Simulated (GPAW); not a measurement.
# Energy-loss spectra of BaF2 (Frankdicksonite) at finite momentum

What would EELS show for BaF2 (Frankdicksonite) at finite q?

Main program and level: GPAW 26.7.0; DFT, LDA, plane-wave PAW (GPAW data sets), scalar-relativistic, RPA, finite momentum transfer.

**1. Set-up**

The structure is cubic, space group Fm-3m (No. 225). Conventional cell: a = 6.200 Å, b = 6.200 Å, c = 6.200 Å, α = 90.00°, β = 90.00°, γ = 90.00°. Nearest to Ba lie 8 F at 2.68 Å. Nearest to F lie 4 Ba at 2.68 Å. Farther neighbours and most contacts between anions are not listed.

**2. Ground state**

The self-consistent density comes first; it also tells whether there is a gap, which decides the occupations and the need for a Drude term.

This step: DFT, LDA, plane-wave PAW (GPAW data sets), scalar-relativistic, ground state (GPAW 26.7.0).

gs.py

```python
from ase import Atoms
from ase.dft.bandgap import bandgap
from gpaw import GPAW, PW, FermiDirac

atoms = Atoms(['Ba', 'F', 'F'],
              cell=[[0.000000000000, 3.100050000000, 3.100050000000],
                    [3.100050000000, 0.000000000000, 3.100050000000],
                    [3.100050000000, 3.100050000000, 0.000000000000]],
              scaled_positions=[[0.000000000000, 0.000000000000, 0.000000000000],
                                [0.750000000000, 0.750000000000, 0.750000000000],
                                [0.250000000000, 0.250000000000, 0.250000000000]],
              pbc=[True, True, True])
atoms.calc = GPAW(mode=PW(500), xc='LDA', kpts={'size': (6, 6, 6), 'gamma': True},
                  occupations=FermiDirac(0.05), maxiter=150, txt='gs.txt')
print('energy (eV)', atoms.get_potential_energy())
print('Fermi level (eV)', atoms.calc.get_fermi_level())
print('valence electrons', atoms.calc.get_number_of_electrons())
print('gap (eV)', bandgap(atoms.calc, output=None)[0])
print('direct gap (eV)', bandgap(atoms.calc, direct=True, output=None)[0])
atoms.calc.write('gs.gpw')
```

Run with:

```sh
$ OMP_NUM_THREADS=1 python gs.py
```

Numbers of over 12 decimals in the logs are rounded to 6 here.

The program printed:

```text
__  _  _
 | _ |_)|_||  |
 |__||  | ||/\| - 26.7.0

Versions:
  Python: 3.12.14
  ASE:    3.29.0
  Numpy:  2.5.5
  Scipy:  1.18.1
  Libxc:  7.0.0

Input parameters:
  mode=PW(ecut=500.0),
  kpts=MonkhorstPack(size=(6, 6, 6), gamma=True),
  maxiter=150,
  occupations=Occupations(name='fermi-dirac', width=0.05, fixmagmom=False),
  xc=XC(name='LDA')

Diagonalizing LCAO Hamiltonian
Converting LCAO to pw mode

[...]
|         11 |         1.332 |     2.000 |
|         12 |         7.823 |     0.000 |

Gap: 6.420 eV
Transition (v -> c):
  (s=0, k=3, n=11, [0.33, 0.17, 0.17]) -> (s=0, k=0, n=12, [0.00, 0.00, 0.00])
Direct/indirect transitions are different
Direct gap: 6.491 eV
Transition at: (s=0, k=0, n=11, [0.00, 0.00, 0.00])

--- standard output ---
energy (eV) -18.309228
Fermi level (eV) 3.682884
valence electrons 24.0
gap (eV) 6.420405
direct gap (eV) 6.490908
[key lines of the parts left out:]
Converged in 9 steps
Free energy:     -18.309228
dipole moment: (-37.407402, -37.407402, -37.407402)  # |e|*Ang
```

It took 7.8 s on 1 thread of Arm Neoverse V1, shared host; peak memory 0.14 GiB.

Read-outs, printed or worked out from the files:

- energy: -18.31 eV
- Fermi energy: 3.683 eV
- gap on the k-mesh: 6.420 eV
- direct gap on the mesh: 6.491 eV
- electrons: 24

There is a gap, 6.42 eV on this mesh (points off the mesh can give less).

**3. Bands for the response**

The response needs many more empty bands than the density does.

This step: DFT, LDA, plane-wave PAW (GPAW data sets), scalar-relativistic, bands at fixed density (GPAW 26.7.0).

nscf.py

```python
from ase.dft.bandgap import bandgap
from gpaw import GPAW, FermiDirac

calc = GPAW('gs.gpw').fixed_density(kpts={'size': (8, 8, 8), 'gamma': True}, nbands=62, convergence={'bands': 56},
                                    occupations=FermiDirac(0.001), txt='nscf.txt')
print('gap (eV)', bandgap(calc, output=None)[0])
print('direct gap (eV)', bandgap(calc, direct=True, output=None)[0])
print('top band over the Fermi level (eV)', min(calc.get_eigenvalues(kpt=k)[55] for k in range(len(calc.get_ibz_k_points()))) - calc.get_fermi_level())
calc.write('full.gpw', mode='all')
```

Run with:

```sh
$ OMP_NUM_THREADS=1 python nscf.py
```

The program printed:

```text
Diagonalizing LCAO Hamiltonian
Converting LCAO to pw mode
convergence criteria:
- Maximum integral of absolute [eigenst]ate change: 4e-08 eV^2 / valence electron
maximum number of iterations: 150

SCF iterations
|iter     |      energy | eigst |  dens |
|iter:   1||             | +3.80 |       |
|iter:   2||             | +2.61 |       |
|iter:   3||             | +1.49 |       |
[...]
|iter:  18||             | -7.09 |       |
|iter:  19||             | -7.36 |       |
|iter:  20||             | -7.66c|       |
SCF steps: 20
  __  _  _
 | _ |_)|_||  |
 |__||  | ||/\| - 26.7.0

Versions:
  Python: 3.12.14
  ASE:    3.29.0
  Numpy:  2.5.5
  Scipy:  1.18.1
  Libxc:  7.0.0

Input parameters:
  mode=PW(ecut=500.0),
  convergence={'bands': 56},
  gpts=array([24, 24, 24]),
  kpts=MonkhorstPack(size=(8, 8, 8), gamma=True),
  maxiter=150,
  nbands=62,
  occupations=Occupations(name='fermi-dirac', width=0.001, fixmagmom=False),
  parallel={},
  xc=XC(name='LDA')

--- standard output ---
gap (eV) 6.404420
direct gap (eV) 6.490908
top band over the Fermi level (eV) 39.262344
```

It took 95 s on 1 thread; peak memory 0.2 GiB.

Numbers from this step:

| Quantity | Value |
| --- | --- |
| gap on the k-mesh | 6.404 eV |

**4. Loss at finite momentum**

The inverse dielectric function at finite momentum is what electrons and inelastic X-rays measure.

This step: DFT, LDA, plane-wave PAW (GPAW data sets), scalar-relativistic, RPA, finite momentum transfer (GPAW 26.7.0).

eels.py

```python
import numpy as np
from gpaw.response.df import DielectricFunction

df = DielectricFunction('full.gpw', frequencies={'type': 'nonlinear', 'domega0': 0.03, 'omega2': 8},
                        ecut=50,
                        eta=0.15,
                        nbands=56,
                        txt='df.txt')
for i, q_c in enumerate([[0.1250000000, 0.0000000000, 0.0000000000], [0.2500000000, 0.0000000000, 0.0000000000], [0.3750000000, 0.0000000000, 0.0000000000]]):
    df.get_eels_spectrum(xc='RPA', q_c=np.array(q_c), filename=f'eels_{i}.csv')
```

Run with:

```sh
$ OMP_NUM_THREADS=1 python eels.py
```

The program printed:

```text
Using integrator: PointIntegrator
NonLinearFrequencyDescriptor(from 0.000 to 72.254 eV, 509 points)
Nonperiodic BCs:  [False False False]
Using integrator: PointIntegrator
NonLinearFrequencyDescriptor(from 0.000 to 72.254 eV, 509 points)
Nonperiodic BCs:  [False False False]

Calculating chi0 body with:
    Ground state adapter containing:
    Number of spins: 1
    Number of kpoints: 512
    Number of irreducible kpoints: 29
    Number of completely occupied states: 12
    Number of partially occupied states: 12

    Linear response parametrization:
    q_c: [0.125, 0.0, 0.0]
    Number of frequency points: 509
    Planewave cutoff: 50.0
    Number of bands: 56
    Number of planewaves: 58
    Broadening (eta): 0.15

Integrating chi0 body.

Symmetries of q_c:
    Direct symmetries (Uq -> q): 6
    Indirect symmetries (TUq -> q): 0
In total 6 allowed symmetries.

120 groups of equivalent kpoints. 76.5625% reduction.

Integral kind: spectral function
```

Elapsed: 57 s, on 1 thread; peak memory 0.31 GiB.

Numbers from this step:

| Quantity | Value |
| --- | --- |
| centre of weight of the strongest loss peak in the window | 26.27 eV |

The loss function −Im 1/ε(q,E) has structure finer than the step of the table below, so its rows give means over 1 eV, whole bins alone (the curve runs from 0 to 36 eV). Peaks (eV: height): q = 0.22 Å⁻¹ 12.8: 0.870, 19.0: 0.511, 26.8: 1.56; q = 0.44 Å⁻¹ 13.0: 0.773, 19.0: 0.524, 26.8: 1.41; q = 0.66 Å⁻¹ 13.1: 0.607, 19.0: 0.517, 24.5: 1.06, 26.8: 1.20, 30.7: 0.849.

The momentum lies along (-0.58, 0.58, 0.58). Loss function −Im 1/ε(q,E) against energy loss; means over each step:

```csv
energy loss (eV),q = 0.22 Å⁻¹,q = 0.44 Å⁻¹,q = 0.66 Å⁻¹
1,5.1e-4,4.8e-4,4.3e-4
2,0.00106,9.9e-4,8.9e-4
3,0.00171,0.00160,0.00144
4,0.00256,0.00239,0.00214
5,0.00387,0.00358,0.00321
6,0.00735,0.00631,0.00547
7,0.0342,0.0291,0.0236
8,0.0783,0.0842,0.0855
9,0.0940,0.0864,0.0823
10,0.216,0.189,0.166
11,0.419,0.403,0.357
12,0.440,0.392,0.325
13,0.642,0.568,0.455
14,0.346,0.308,0.266
15,0.372,0.342,0.296
16,0.282,0.279,0.265
17,0.208,0.211,0.212
18,0.285,0.276,0.269
19,0.416,0.419,0.408
20,0.309,0.297,0.275
21,0.302,0.303,0.293
22,0.335,0.334,0.326
23,0.573,0.572,0.551
24,0.950,0.883,0.776
25,1.33,1.14,0.947
26,1.26,1.10,0.944
27,1.33,1.26,1.10
28,1.01,1.00,0.939
29,0.934,0.923,0.873
30,0.767,0.768,0.745
31,0.849,0.832,0.782
32,0.770,0.747,0.705
33,0.763,0.772,0.766
34,0.680,0.689,0.689
35,0.584,0.622,0.654
```

**5. Outcome**

```json
{
 "centre of weight of the strongest loss peak in the window (loss at finite momentum, q = 0.22 per Å)": "26.3 eV"
}
```

In words: At q = 0.22 Å⁻¹ the loss function has distinct maxima near 12.9 eV, 26.8 eV, 28.9 eV and 30.9 eV. Heights and fine structure depend on the k-mesh and the broadening typed. Spin-orbit coupling is left out although heavy atoms are present. The window ends at 36 eV, and stronger loss can lie above it. Excitons are missing, and the LDA gap sets the onset of loss too low as a rule.

[Machine, clock and banner lines and Python warnings are left out of the logs.]

[Logs are printed without paths, hosts, clocks, repeated set-up lines and the standing remarks that a program may print on its own settings, such as how far it seeks lower states.]

[Hosts, paths, dates, database ids (printed as entryN), source tags and the programs' standing remarks are cut or masked in the printed files.]
